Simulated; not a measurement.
**AlP (F-43m): Zn_Al-H, q = 0**

Wanted: the geometry of Zn_Al-H at charge 0 in AlP (F-43m), and the states that it brings. We take a cell of 64 host atoms with 1 Zn put on a site of the host and 1 H added.

Main program and level: unnamed code; plane-wave PAW DFT, PBE; relaxation and single points of a defect supercell.

**1. Set-up**

The cell holds 65 atoms: 31 Al, 32 P, 1 Zn and 1 H. Cell: a = 11.014 Å, b = 11.014 Å, c = 11.014 Å, α = 90.0°, β = 90.0°, γ = 90.0°. It derives from AlP (space group F-43m). Nearest the centre at fractional (0.500, 0.500, 0.500): Zn57 at 0.00 Å, H65 at 0.94 Å, P46 at 2.38 Å, P8 at 2.38 Å, P53 at 2.38 Å, P31 at 2.38 Å, Al19 at 3.89 Å, Al27 at 3.89 Å.

The host's dielectric constants go in as inputs: 8.12 for the electrons alone, 10.38 with the ions, computed on the host (DFPT, PBE).

The cell's shortest repeat is 11.0 Å.

**2. Relaxation, PBE**

Each atom starts 0.05 Å or so off its site in a random direction: a symmetric start keeps its symmetry, and would miss off-centre moves and Jahn–Teller distortions. Forces are taken at the zone centre alone.

q0.relax_smeared/input.yaml

```yaml
crystal:
  lattice:
    - [11.01411828, 0.0, 0.0]
    - [0.0, 0.0, -11.01411828]
    - [0.0, 11.01411828, 0.0]
  atoms:
    - { symbol: Al, position: [0.0, 0.0, 0.0] }
    - { symbol: Al, position: [0.0, 0.25, 0.25] }
    - { symbol: Al, position: [0.25, 0.0, 0.25] }
    - { symbol: Al, position: [0.25, 0.25, 0.0] }
    - { symbol: P, position: [0.125, 0.125, 0.375] }
    - { symbol: P, position: [0.125, 0.375, 0.125] }
    - { symbol: P, position: [0.375, 0.125, 0.125] }
    - { symbol: P, position: [0.375, 0.375, 0.375] }
    - { symbol: Al, position: [0.0, 0.0, 0.5] }
    - { symbol: Al, position: [0.0, 0.25, 0.75] }
    - { symbol: Al, position: [0.25, 0.0, 0.75] }
    - { symbol: Al, position: [0.25, 0.25, 0.5] }
    - { symbol: P, position: [0.125, 0.125, 0.875] }
    - { symbol: P, position: [0.125, 0.375, 0.625] }
    - { symbol: P, position: [0.375, 0.125, 0.625] }
    - { symbol: P, position: [0.375, 0.375, 0.875] }
    - { symbol: Al, position: [0.0, 0.5, 0.0] }
    - { symbol: Al, position: [0.0, 0.75, 0.25] }
    - { symbol: Al, position: [0.25, 0.5, 0.25] }
    - { symbol: Al, position: [0.25, 0.75, 0.0] }
    - { symbol: P, position: [0.125, 0.625, 0.375] }
    - { symbol: P, position: [0.125, 0.875, 0.125] }
    - { symbol: P, position: [0.375, 0.625, 0.125] }
    - { symbol: P, position: [0.375, 0.875, 0.375] }
    - { symbol: Al, position: [0.0, 0.5, 0.5] }
    - { symbol: Al, position: [0.0, 0.75, 0.75] }
    - { symbol: Al, position: [0.25, 0.5, 0.75] }
    - { symbol: Al, position: [0.25, 0.75, 0.5] }
    - { symbol: P, position: [0.125, 0.625, 0.875] }
    - { symbol: P, position: [0.125, 0.875, 0.625] }
    - { symbol: P, position: [0.375, 0.625, 0.625] }
    - { symbol: P, position: [0.375, 0.875, 0.875] }
    - { symbol: Al, position: [0.5, 0.0, 0.0] }
    - { symbol: Al, position: [0.5, 0.25, 0.25] }
    - { symbol: Al, position: [0.75, 0.0, 0.25] }
    - { symbol: Al, position: [0.75, 0.25, 0.0] }
    - { symbol: P, position: [0.625, 0.125, 0.375] }
    - { symbol: P, position: [0.625, 0.375, 0.125] }
    - { symbol: P, position: [0.875, 0.125, 0.125] }
    - { symbol: P, position: [0.875, 0.375, 0.375] }
    - { symbol: Al, position: [0.5, 0.0, 0.5] }
    - { symbol: Al, position: [0.5, 0.25, 0.75] }
    - { symbol: Al, position: [0.75, 0.0, 0.75] }
    - { symbol: Al, position: [0.75, 0.25, 0.5] }
    - { symbol: P, position: [0.625, 0.125, 0.875] }
    - { symbol: P, position: [0.625, 0.375, 0.625] }
    - { symbol: P, position: [0.875, 0.125, 0.625] }
    - { symbol: P, position: [0.875, 0.375, 0.875] }
    - { symbol: Al, position: [0.5, 0.5, 0.0] }
    - { symbol: Al, position: [0.5, 0.75, 0.25] }
    - { symbol: Al, position: [0.75, 0.5, 0.25] }
    - { symbol: Al, position: [0.75, 0.75, 0.0] }
    - { symbol: P, position: [0.625, 0.625, 0.375] }
    - { symbol: P, position: [0.625, 0.875, 0.125] }
    - { symbol: P, position: [0.875, 0.625, 0.125] }
    - { symbol: P, position: [0.875, 0.875, 0.375] }
    - { symbol: Zn, position: [0.5, 0.5, 0.5] }
    - { symbol: Al, position: [0.5, 0.75, 0.75] }
    - { symbol: Al, position: [0.75, 0.5, 0.75] }
    - { symbol: Al, position: [0.75, 0.75, 0.5] }
    - { symbol: P, position: [0.625, 0.625, 0.875] }
    - { symbol: P, position: [0.625, 0.875, 0.625] }
    - { symbol: P, position: [0.875, 0.625, 0.625] }
    - { symbol: P, position: [0.875, 0.875, 0.875] }
    - { symbol: H, position: [0.450467, 0.450467, 0.450467] }
  host:
    repeats: [2, 2, 2]
    atoms:
      - { symbol: Al, position: [0.0, 0.0, 0.0] }
      - { symbol: Al, position: [0.0, 0.5, 0.5] }
      # ... 6 more atoms of the perfect host
basis:
  ecutwfc: 420
  xc_grid: 2
hamiltonian:
  xc: pbe
kpoints:
  mp_grid: { grid: [1, 1, 1] }
scf:
  occupations: { method: fermi_dirac, width: 0.01 }
  max_iter: 60
output:
  forces: true
  charged_corrections:
    epsilon: 8.12
    static_epsilon: 10.38
    defect_position: [0.5, 0.5, 0.5]
relax:
  f_tol: 0.01
  max_steps: 80
  random_displacement: { amplitude: 0.05, seed: 4876 }
checkpoint:
  write: "../q0.relax_smeared.run"
  compress: false
  write_wavefunctions: true
  write_every: 100000
```

Command:

```bash
dft run input.yaml --threads 4 --pin off --max-ram 9420MiB --backend cpu --events-out ev --progress --plain --runs-dir out
```

Numbers of over 12 decimals in the logs are rounded to 6 here.

Log:

```text
[... repeated set-up lines and file paths are left out, and long positions are rounded to six places ...]
Engine: dft, aarch64-unknown-linux-gnu
Pseudopotentials: kind: paw
Pseudopotential: Al, paw, valence charge 3, recommended cutoff 420 eV (normal), Al.paw
Pseudopotential: P, paw, valence charge 5, recommended cutoff 420 eV (normal), P.paw
Pseudopotential: Zn, paw, valence charge 12, recommended cutoff 420 eV (normal), Zn.paw
Pseudopotential: H, paw, valence charge 1, recommended cutoff 420 eV (normal), H.paw
Functional definition: PBE
  parameter kappa = 0.804
  parameter beta = 0.066725
  exchange = pbe_x(kappa = kappa, mu = beta*pi^2/3)
  correlation = pbe_c(beta = beta)
Crystal: 65 atoms, lattice volume = 1336.132 Å³
Basis set: ecut = 420 eV, 26001 PW (Γ), exchange–correlation on 150×150×150 points (8 copies of the dense FFT grid, shifted against one another)
Bands: 198, of which v1, the nominal top of the filled ones, is band 133 counted from 1 (132 counted from 0)
Symmetry: 1 space group operations
k-points: 1
Non-local potential: Al, projectors of the file, l = 0: 2, l = 1: 2, l = 2: 1
Non-local potential: P, projectors of the file, l = 0: 2, l = 1: 2, l = 2: 2
Non-local potential: Zn, projectors of the file, l = 0: 2, l = 1: 2, l = 2: 3, l = 3: 1
Non-local potential: H, projectors of the file, l = 0: 2, l = 1: 1
PAW form: soft (Blöchl's): semilocal exchange-correlation on the pseudo side does not see the compensation charge
PAW one-centre angular grid: Al, 110 points (default); XC on 64 Gauss nodes
PAW one-centre angular grid: P, 110 points (default); XC on 64 Gauss nodes
PAW one-centre angular grid: Zn, 590 points (default); XC on 64 Gauss nodes
PAW one-centre angular grid: H, 110 points (default); XC on 64 Gauss nodes
Initial density: superposition of atomic densities (neutral atoms: chi_scale 0, normalization atom), corrected by the library's trained network
Initial wavefunctions: pseudopotential atomic-orbital guess
Functional: x = pbe(κ = 0.804, μ = 0.219515), c = pbe(β = 0.066725)
SCF iter   1: F=—  HF=-44206.940572 eV  |F-HF|=—  |Δ(HF+E_count)|=         —  Δρ=3.79e-3  dr2=6.72e-1  ethr=1.77e-3  ⟨swp⟩=8.0  Hψ=1075  notcnv=0  defer=46
preconditioner: auto → Resta (q_TF=auto, 2.085 Å⁻¹)  ε∞=4.7  [insulator: Δε(μ)=1.488 eV  Ē_g=8.629 eV  σ=0.010 eV  W_gap=1.00  n_scr=202 (ndim 8)  ℏωp=16.6 eV  f_vac=0.000  D(μ)=0.00/eV (n_scr^D=0)  ε∞_Penn≈4.7]
SCF iter   2: F=—  HF=-44206.802727 eV  |F-HF|=—  |Δ(HF+E_count)|=   1.38e-1  Δρ=1.71e-3  dr2=1.03e-1  ethr=2.52e-4  ⟨swp⟩=4.0  Hψ=370  notcnv=0  defer=60
SCF iter   3: F=—  HF=-44206.778668 eV  |F-HF|=—  |Δ(HF+E_count)|=   2.41e-2  Δρ=9.39e-4  dr2=1.17e-2  ethr=3.86e-5  ⟨swp⟩=4.0  Hψ=279  notcnv=0  defer=61
SCF iter   4: F=—  HF=-44206.777567 eV  |F-HF|=—  |Δ(HF+E_count)|=   1.10e-3  Δρ=6.81e-4  dr2=4.99e-3  ethr=4.38e-6  ⟨swp⟩=3.0  Hψ=465  notcnv=0  defer=61
SCF iter   5: F=—  HF=-44206.775220 eV  |F-HF|=—  |Δ(HF+E_count)|=   2.35e-3  Δρ=1.20e-4  dr2=2.63e-4  ethr=1.88e-6  ⟨swp⟩=3.0  Hψ=374  notcnv=0  defer=61
SCF iter   6: F=—  HF=-44206.774680 eV  |F-HF|=—  |Δ(HF+E_count)|=   5.40e-4  Δρ=3.17e-5  dr2=1.91e-5  ethr=9.88e-8  ⟨swp⟩=2.0  Hψ=358  notcnv=0  defer=61
SCF iter   7: F=-44206.774688 eV  HF=-44206.774688 eV  |F-HF|=6.24e-7  |Δ(HF+E_count)|=   7.62e-6  Δρ=8.26e-6  dr2=1.47e-6  ethr=9.40e-10  ⟨swp⟩=5.0  Hψ=672  notcnv=0
SCF 1 converged in 7 iterations: F = -44206.774688 eV  dr2 = 1.47e-6
  greatest PAW one-centre occupation: 0.985 electrons in one spin orbital (limit 2), on the Zn atom at site 56 (counted from 0), in its partial waves of l = 2
relax step   1: F+E_penalty+E_count = -44206.77468850 eV  Δ(F+E_penalty+E_count) = +0.000e0 eV  max|allowed force component| = 2.027e1 eV/Å  Δτ_max = 0.0000 Å  (7 SCF iters, dr2 threshold 2.50e-6 eV, accepted)
[... the SCF cycles and remarks between the steps are left out from here to the last step ...]
relax step   2: F+E_penalty+E_count = -44212.31040235 eV  Δ(F+E_penalty+E_count) = -5.536e0 eV  max|allowed force component| = 7.905e0 eV/Å  Δτ_max = 0.1943 Å  (6 SCF iters, dr2 threshold 1.00e-4 eV, accepted)
relax step   3: F+E_penalty+E_count = -44214.00930393 eV  Δ(F+E_penalty+E_count) = -1.699e0 eV  max|allowed force component| = 4.184e0 eV/Å  Δτ_max = 0.2000 Å  (5 SCF iters, dr2 threshold 1.00e-4 eV, accepted)
relax step   4: F+E_penalty+E_count = -44214.70302886 eV  Δ(F+E_penalty+E_count) = -6.937e-1 eV  max|allowed force component| = 1.746e0 eV/Å  Δτ_max = 0.1969 Å  (5 SCF iters, dr2 threshold 1.00e-4 eV, accepted)
relax step   5: F+E_penalty+E_count = -44215.03539936 eV  Δ(F+E_penalty+E_count) = -3.324e-1 eV  max|allowed force component| = 4.644e-1 eV/Å  Δτ_max = 0.2000 Å  (5 SCF iters, dr2 threshold 1.00e-4 eV, accepted)
relax step   6: F+E_penalty+E_count = -44215.13956906 eV  Δ(F+E_penalty+E_count) = -1.042e-1 eV  max|allowed force component| = 3.208e-1 eV/Å  Δτ_max = 0.2000 Å  (6 SCF iters, dr2 threshold 1.52e-5 eV, accepted)
relax step   7: F+E_penalty+E_count = -44215.15877306 eV  Δ(F+E_penalty+E_count) = -1.920e-2 eV  max|allowed force component| = 1.664e-1 eV/Å  Δτ_max = 0.2000 Å  (6 SCF iters, dr2 threshold 7.28e-6 eV, accepted)
relax step   8: F+E_penalty+E_count = -44215.17221266 eV  Δ(F+E_penalty+E_count) = -1.344e-2 eV  max|allowed force component| = 1.791e-2 eV/Å  Δτ_max = 0.0966 Å  (5 SCF iters, dr2 threshold 7.44e-6 eV, accepted)
relax step   9: F+E_penalty+E_count = -44215.17296862 eV  Δ(F+E_penalty+E_count) = -7.560e-4 eV  max|allowed force component| = 3.914e-3 eV/Å  Δτ_max = 0.0351 Å  (6 SCF iters, accepted)
SCF iter   1: F=—  HF=-44215.173656 eV  |F-HF|=—  |Δ(HF+E_count)|=         —  Δρ=1.76e-4  dr2=2.25e-4  ethr=8.40e-7  ⟨swp⟩=6.0  Hψ=553  notcnv=0  defer=61
SCF iter   2: F=—  HF=-44215.173627 eV  |F-HF|=—  |Δ(HF+E_count)|=   2.96e-5  Δρ=9.49e-5  dr2=6.30e-5  ethr=8.46e-8  ⟨swp⟩=2.0  Hψ=326  notcnv=0  defer=61
SCF iter   3: F=—  HF=-44215.173004 eV  |F-HF|=—  |Δ(HF+E_count)|=   6.23e-4  Δρ=7.13e-6  dr2=5.83e-7  ethr=2.37e-8  ⟨swp⟩=2.0  Hψ=270  notcnv=0  defer=61
SCF iter   4: F=—  HF=-44215.173004 eV  |F-HF|=—  |Δ(HF+E_count)|=   1.95e-7  Δρ=6.52e-6  dr2=3.67e-7  ethr=3.76e-11  ⟨swp⟩=6.0  Hψ=770  notcnv=0
SCF iter   5: F=-44215.173004 eV  HF=-44215.173004 eV  |F-HF|=2.21e-8  |Δ(HF+E_count)|=   1.49e-7  Δρ=1.77e-6  dr2=3.73e-8  ethr=3.76e-11  ⟨swp⟩=3.0  Hψ=710  notcnv=0
SCF 10 converged in 5 iterations: F = -44215.173004 eV  dr2 = 3.73e-8
relax step  10: F+E_penalty+E_count = -44215.17300415 eV  Δ(F+E_penalty+E_count) = -3.553e-5 eV  max|allowed force component| = 2.353e-3 eV/Å  Δτ_max = 0.0125 Å  (5 SCF iters, accepted)
NSCF: frozen V_eff on 1 k-points
the band table was solved once a step of the walk had ended and its energy, with any forces and stress, was formed, with the checks that follow a solve (1173 applications of the Hamiltonian). They found nothing against the state; [...]
SCF converged after 5 iterations
Free energy (F): -44215.173004 eV
Harris-Foulkes:  -44215.173004 eV  (|F-HF|=2.21e-8)
Internal energy: -44215.173004 eV  (E = F + TS)
E sigma→0 (E₀):  -44215.173004 eV
Fermi energy:    5.648168 eV
--- Per-component energies (eV) ---
  E_band       = 108.325017
  E_kinetic    = 3120.824690
  E_local      = -5344.675716  (includes V_loc(G=0)·N_el)
  E_nonlocal   = 2023.647718
  E_hartree    = 1986.036608
  E_xc         = -3352.939184
  E_vxc        = -2912.846848  (∫ρ·V_xc dr)
  E_paw        = -34537.286458  (= ΣΔE_a)
  E_vpaw       = -750.688273  (= ΣTr[D̂ρ^β])
  E_aug_tail   = -0.001561  (compensation charges beyond the density's cutoff)
  E_ewald      = -8110.779101
  E_smearing   = -0.000000  (= −TS)
  E_closure    = 0.000000  (closes the sum)
  Σ components = -44215.173004   (vs F -44215.173004, Δ=0.00e0)
--- Forces (eV/Å), atoms counted from 1 ---
  atom   1  Al    -0.00014974    -0.00019578     0.00069512
  atom   2  Al     0.00058806    -0.00014164    -0.00059063
  [... 5 atoms left out ...]
  atom   8  P      0.00023427     0.00051889    -0.00070216
  [... 10 atoms left out ...]
  atom  19  Al    -0.00025184    -0.00024731     0.00063963
  [... 7 atoms left out ...]
  atom  27  Al    -0.00003122    -0.00021029     0.00018540
  [... 3 atoms left out ...]
  atom  31  P     -0.00029686    -0.00010609    -0.00014602
  [... 10 atoms left out ...]
  atom  42  Al     0.00040441    -0.00014531     0.00000409
  [... 1 atom left out ...]
  atom  44  Al    -0.00021073     0.00039386    -0.00004288
  [... 1 atom left out ...]
  atom  46  P     -0.00032737    -0.00032322    -0.00058384
  [... 6 atoms left out ...]
  atom  53  P     -0.00037734    -0.00009069    -0.00010911
  [... 3 atoms left out ...]
  atom  57  Zn    -0.00013021    -0.00056517     0.00235301
  [... 7 atoms left out ...]
  atom  65  H     -0.00080989    -0.00063930     0.00060989
  max |Σ_I F_I| component: 1.24e-5 eV/Å
--- Band table (eV) ---
  k-point 0: bands = ["-6.5482", "-6.0002", "-5.6523", "-5.6522", [... 190 left out ...] "10.8032", "10.8343", "10.8344", "10.8541"]
--- Relaxed structure (10 steps of the walk, 10 accepted, 0 SCFs on fresh bases) ---
  F+E_penalty+E_count = -44215.17300415 eV   max|allowed force component| = 2.353e-3 eV/Å
  atoms:
    - { symbol: Al, position: [-0.000563, -0.000425, 7.069606444932097e-6] }
    - { symbol: Al, position: [-0.001772, 0.249529, 0.249958] }
    [... 5 atoms left out ...]
    - { symbol: P, position: [0.355860, 0.355955, 0.356416] }
    [... 10 atoms left out ...]
    - { symbol: Al, position: [0.243155, 0.502828, 0.243721] }
    [... 7 atoms left out ...]
    - { symbol: Al, position: [0.250740, 0.500761, 0.751282] }
    [... 3 atoms left out ...]
    - { symbol: P, position: [0.372029, 0.629127, 0.629561] }
    [... 10 atoms left out ...]
    - { symbol: Al, position: [0.500623, 0.250889, 0.751272] }
    [... 1 atom left out ...]
    - { symbol: Al, position: [0.750696, 0.250889, 0.501189] }
    [... 1 atom left out ...]
    - { symbol: P, position: [0.628966, 0.372194, 0.629539] }
    [... 6 atoms left out ...]
    - { symbol: P, position: [0.628988, 0.629125, 0.372609] }
    [... 3 atoms left out ...]
    - { symbol: Zn, position: [0.532838, 0.533039, 0.533423] }
    [... 7 atoms left out ...]
    - { symbol: H, position: [0.430420, 0.430304, 0.430898] }
```

Run time: 61 s. Hardware: 4 threads of Arm Neoverse V1, shared host; peak memory 1.2 GiB; 3.9 min of CPU time.

Relaxation path:

| step | energy less that of the first step (eV) | largest force component (eV/Å) |
| --- | --- | --- |
| 1 | 0.0000 | 20.2671 |
| 2 | -5.5357 | 7.9055 |
| 3 | -7.2346 | 4.1842 |
| 4 | -7.9283 | 1.7464 |
| 5 | -8.2607 | 0.4644 |
| 6 | -8.3649 | 0.3208 |
| 7 | -8.3841 | 0.1664 |
| 8 | -8.3975 | 0.0179 |
| 9 | -8.3983 | 0.0039 |
| 10 | -8.3983 | 0.0024 |

The atoms that moved most (Å, from the sites as typed, ahead of the random displacement, the mean shift of all atoms taken out):

| atom | dx | dy | dz | length |
| --- | --- | --- | --- | --- |
| Zn57 | 0.366 | 0.366 | -0.367 | 0.634 |
| H65 | -0.216 | -0.217 | 0.219 | 0.377 |
| P8 | -0.207 | -0.207 | 0.207 | 0.358 |
| Al34 | 0.034 | -0.072 | 0.072 | 0.107 |
| Al12 | -0.071 | 0.034 | 0.072 | 0.107 |
| Al19 | -0.071 | -0.071 | -0.034 | 0.106 |
| P31 | -0.028 | 0.048 | -0.048 | 0.074 |
| P53 | 0.048 | -0.028 | -0.048 | 0.074 |

The largest force component ends at 0.0024 eV/Å, within the tolerance of 0.01 eV/Å. The energy fell by 8.40 eV, counted from the randomly displaced start.

Neighbours of the ideal centre at the end:

| atom | distance (Å) |
| --- | --- |
| Zn57 | 0.631 |
| H65 | 1.325 |
| P53 | 2.451 |
| P46 | 2.457 |
| P31 | 2.459 |
| P8 | 2.746 |
| Al51 | 3.889 |
| Al50 | 3.891 |
| Al44 | 3.893 |
| Al28 | 3.895 |
| Al42 | 3.897 |
| Al27 | 3.898 |
| Al60 | 3.921 |
| Al59 | 3.924 |
| Al58 | 3.925 |

Neighbours of the added atoms: H65: P8 1.42, Zn57 1.96, Al34 3.02 Å.

[end of part 1 of 2]

[Logs are printed without paths, hosts, clocks, repeated set-up lines and the standing remarks that a program may print on its own settings, such as how far it seeks lower states.]

[Hosts, paths, dates, database ids (printed as entryN), source tags and the programs' standing remarks are cut or masked in the printed files.]

[A defect's name tells the site on which it was built; relaxed atoms can leave that site.]

[For some hosts the program warned that the k-mesh of the response run may be too coarse for force constants and the static dielectric constant; such warnings are not shown here.]
